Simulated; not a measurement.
# How ZnS absorbs and reflects light, part 2 of 2

Wanted: where ZnS starts to absorb, how strongly, and its refractive index. The cell comes from an older database entry, whose edges can differ from later determinations, mostly by under a per cent.

DFT, PBE, plane-wave PAW, default files, scalar-relativistic, independent-particle optical response without local fields.

So far, electronic dielectric constant ε∞, mean over x, y and z (by symmetry where fewer were run): step 3 (spectrum) 6.30.

The database entry behind the starting cell differs from later determinations by our own check (about 0.1 % short), so it need not match the best structure at ambient conditions.

## Step 4: Static response with local fields

A static field by perturbation theory: the induced potential is included, and the Born charges come with it.

This step: DFT, PBE, plane-wave PAW, default files, scalar-relativistic, static field response by perturbation theory with local fields.

Contents of input.yaml:

```yaml
crystal:
  lattice:
    - [0.0, 2.702, 2.702]
    - [2.702, 0.0, 2.702]
    - [2.702, 2.702, 0.0]
  atoms:
    - { symbol: Zn, position: [0.75, 0.75, 0.75] }
    - { symbol: S, position: [0.0, 0.0, 0.0] }
kpoints:
  mp_grid: { grid: [7, 7, 7] }
scf:
  occupations: { method: fixed }
hamiltonian:
  xc: pbe
  pseudopotentials: { kind: paw }
dielectric: {}
```

On the command line:

```
$ dft run input.yaml --threads 4 --pin off --max-ram 8192MiB --backend cpu --events-out ev --progress --plain --runs-dir out
```

Numbers of over 12 decimals in the logs are rounded to 6 here.

Log:

```text
[...]
Crystal: 2 atoms, lattice volume = 39.454 Å³
Basis set: ecut = 420 eV, 749 PW (Γ), exchange–correlation on 54×54×54 points (8 copies of the dense FFT grid, shifted against one another)
Bands: 13, of which v1, the nominal top of the filled ones, is band 9 counted from 1 (8 counted from 0)
Symmetry: 24 space group operations
k-points: 64 of 343 (irreducible under 4 space group operations, time reversal used)
[...]
SCF iter   1: F=—  HF=-4222.729182 eV  |F-HF|=—  |Δ(HF+E_count)|=         —  Δρ=5.73e-4  dr2=1.66e-4  ethr=1.77e-3  ⟨swp⟩=5.0  Hψ=4438  notcnv=0  defer=122
[...]
SCF iter   7: F=-4222.729281 eV  HF=-4222.729281 eV  |F-HF|=4.64e-11  |Δ(HF+E_count)|=   8.46e-9  Δρ=4.80e-7  dr2=7.46e-11  ethr=1.00e-12  ⟨swp⟩=2.8  Hψ=3895  notcnv=0
SCF 1 converged in 7 iterations: F = -4222.729281 eV  dr2 = 7.46e-11
[...]
DFPT response loops at Γ: preconditioner auto → none (the input reference at scf.mixing.eps_inf says where Resta's filter doesn't serve); β = 0.50; Broyden in place of MSR1
── the response to a field inside a basis, on 8×8×8 k-points: an SCF that follows is theirs, and a resumed run solves both again ──
Bands: 10, of which v1, the nominal top of the filled ones, is band 9 counted from 1 (8 counted from 0)
k-points: 60 of 512 (irreducible under 6 space group operations, time reversal used)
[...]
Eigensolver: Dense (60 Hₖ)
SCF iter   1: F=—  HF=-4222.729827 eV  |F-HF|=—  |Δ(HF+E_count)|=         —  Δρ=1.95e-4  dr2=6.30e-6  ethr=1.00e-1
[...]
SCF iter   4: F=-4222.729824 eV  HF=-4222.729825 eV  |F-HF|=5.09e-8  |Δ(HF+E_count)|=   1.74e-6  Δρ=1.73e-5  dr2=7.90e-8  ethr=1.15e-8
SCF 1 converged in 4 iterations: F = -4222.729824 eV  dr2 = 7.90e-8
[...]
SCF converged after 7 iterations
Free energy (F): -4222.729281 eV
[...]
Internal energy: -4222.729281 eV  (E = F + TS)
E sigma→0 (E₀):  -4222.729281 eV
Fermi energy:    5.787483 eV
[...]
--- Band table (eV; the first three rows and the last of 64) ---
  k-point 0: bands = [... 5 lower, -0.0477, 5.7875, 5.7875, 5.7875, 7.8965, 12.1565, 12.1565, 12.1565]
  k-point 1: bands = [... 5 lower, -0.0496, 4.4329, 5.5997, 5.5997, 8.8514, 12.0833, 12.4715, 12.4715]
  k-point 2: bands = [... 5 lower, -0.0426, 2.4863, 5.2256, 5.2256, 9.2600, 12.8102, 12.8102, 13.0754]
  k-point 63: bands = [... 5 lower, 0.0561, 1.4817, 2.9169, 4.6165, 10.5365, 12.4298, 13.6875, 14.0765]
--- Dielectric response (ions clamped): 3 representative field directions + reference, inside a basis on a mesh of 512 k-points (Σ response iterations 15) ---
  ε∞ (high-frequency dielectric tensor):
        5.933012     0.000000    -0.000000
        0.000000     5.933012     0.000000
       -0.000000     0.000000     5.933012
  Born effective charges Z* (e; rows j = field, columns β = displacement):
    site 0:
         1.99429   -0.00000    0.00000
        -0.00000    1.99429    0.00000
        -0.00000    0.00000    1.99429
    site 1:
        -1.99429    0.00000   -0.00000
         0.00000   -1.99429   -0.00000
         0.00000   -0.00000   -1.99429
  Z* charge neutrality: 3.300e-4 e pre-enforcement
  solved inside a basis spanned on kpoints, on 8×8×8 k-points, its susceptibility summed on 12×12×12: ε∞ is read to err by 1.6e-2, Z* by 1.3e-2 e (field_mesh: kpoints solves on kpoints); Z* is corrected for what the basis lacks
```

Run time: 8 s. Hardware: 4 threads of Arm Neoverse V2, shared host; peak memory 0.43 GiB; 29 s of CPU time.

Numbers from this step:

| Property | Result |
| --- | --- |
| electronic dielectric constant ε∞, mean over x, y and z (by symmetry where fewer were run) | 5.933 |

ε∞ with local fields:

```
5.93 0.00 0.00
0.00 5.93 0.00
0.00 0.00 5.93
```

Diagonal elements. Born, by row:

```tsv
atom	Z*xx (e)	Z*yy (e)	Z*zz (e)
Zn1	1.994	1.994	1.994
S2	-1.994	-1.994	-1.994
```

Mean Born charges are Zn +1.99 and S -1.99, against formal valences of +2 and -2. They lie near the ionic values.

## Step 5: Summary of results

```
gap on the path                                                                                                                                     : 2.11 eV
least direct gap on the path                                                                                                                        : 2.11 eV
electronic dielectric constant ε∞, mean over x, y and z (by symmetry where fewer were run) (independent particles)                                  : 6.30
absorption onset, first axis (α over 10⁴ cm⁻¹, or the direct gap if that lies higher)                                                               : 2.14 eV
main peak of Im epsilon, first axis                                                                                                                 : 5.94 eV
photocurrent from vertical transitions in a film 500 nm thick on a perfect mirror (two passes), AM1.5G, no front reflection, all carriers collected : 11.3 mA/cm²
electronic dielectric constant ε∞, mean over x, y and z (by symmetry where fewer were run) (static response with local fields)                      : 5.93
```

What this shows: At this level (PBE, independent particles) ZnS has ε∞ = 6.30 (5.93 with local fields) and n = 2.53 at 1550 nm; absorption sets in near 2.1 eV, and Im ε peaks at 5.9 eV. The gap on the path is direct, 2.11 eV. The absorption coefficient passes 10⁴ cm⁻¹ at 2.14 eV, inside the visible range. Distinct maxima of Im ε, read by a parabola through the highest points, lie at 4.29 eV (6.7), 5.94 eV (22) and 7.40 eV (11). The f-sum over the summed bands holds 8.9 of the cell's 18 electrons outside the frozen cores, 2 of which lie in bands more than 12 eV below the Fermi level, whose transitions come at higher energies. Up to 20 eV the strength has a mean oscillator energy of 7.1 eV, close to the main peak. Through 1 µm of it, D65 light comes out orange (x = 0.603, y = 0.384; 19 % transmitted). A larger true gap would move the edge to shorter wavelengths and change the colour. With local fields and the functional's kernel the static response is 5.93 against 6.30 for independent particles (-6 %). In the base spectrum excitons and phonon-assisted transitions are missing, and so are local fields; PBE gaps are as a rule too small, which pulls the onset down and ε∞ up. In the base run ε includes the program's bounded estimate of what the bands above those summed add.

[Logs are printed without paths, hosts, clocks, repeated set-up lines and the standing remarks that a program may print on its own settings, such as how far it seeks lower states.]

[Hosts, paths, dates, database ids (printed as entryN), source tags and the programs' standing remarks are cut or masked in the printed files.]
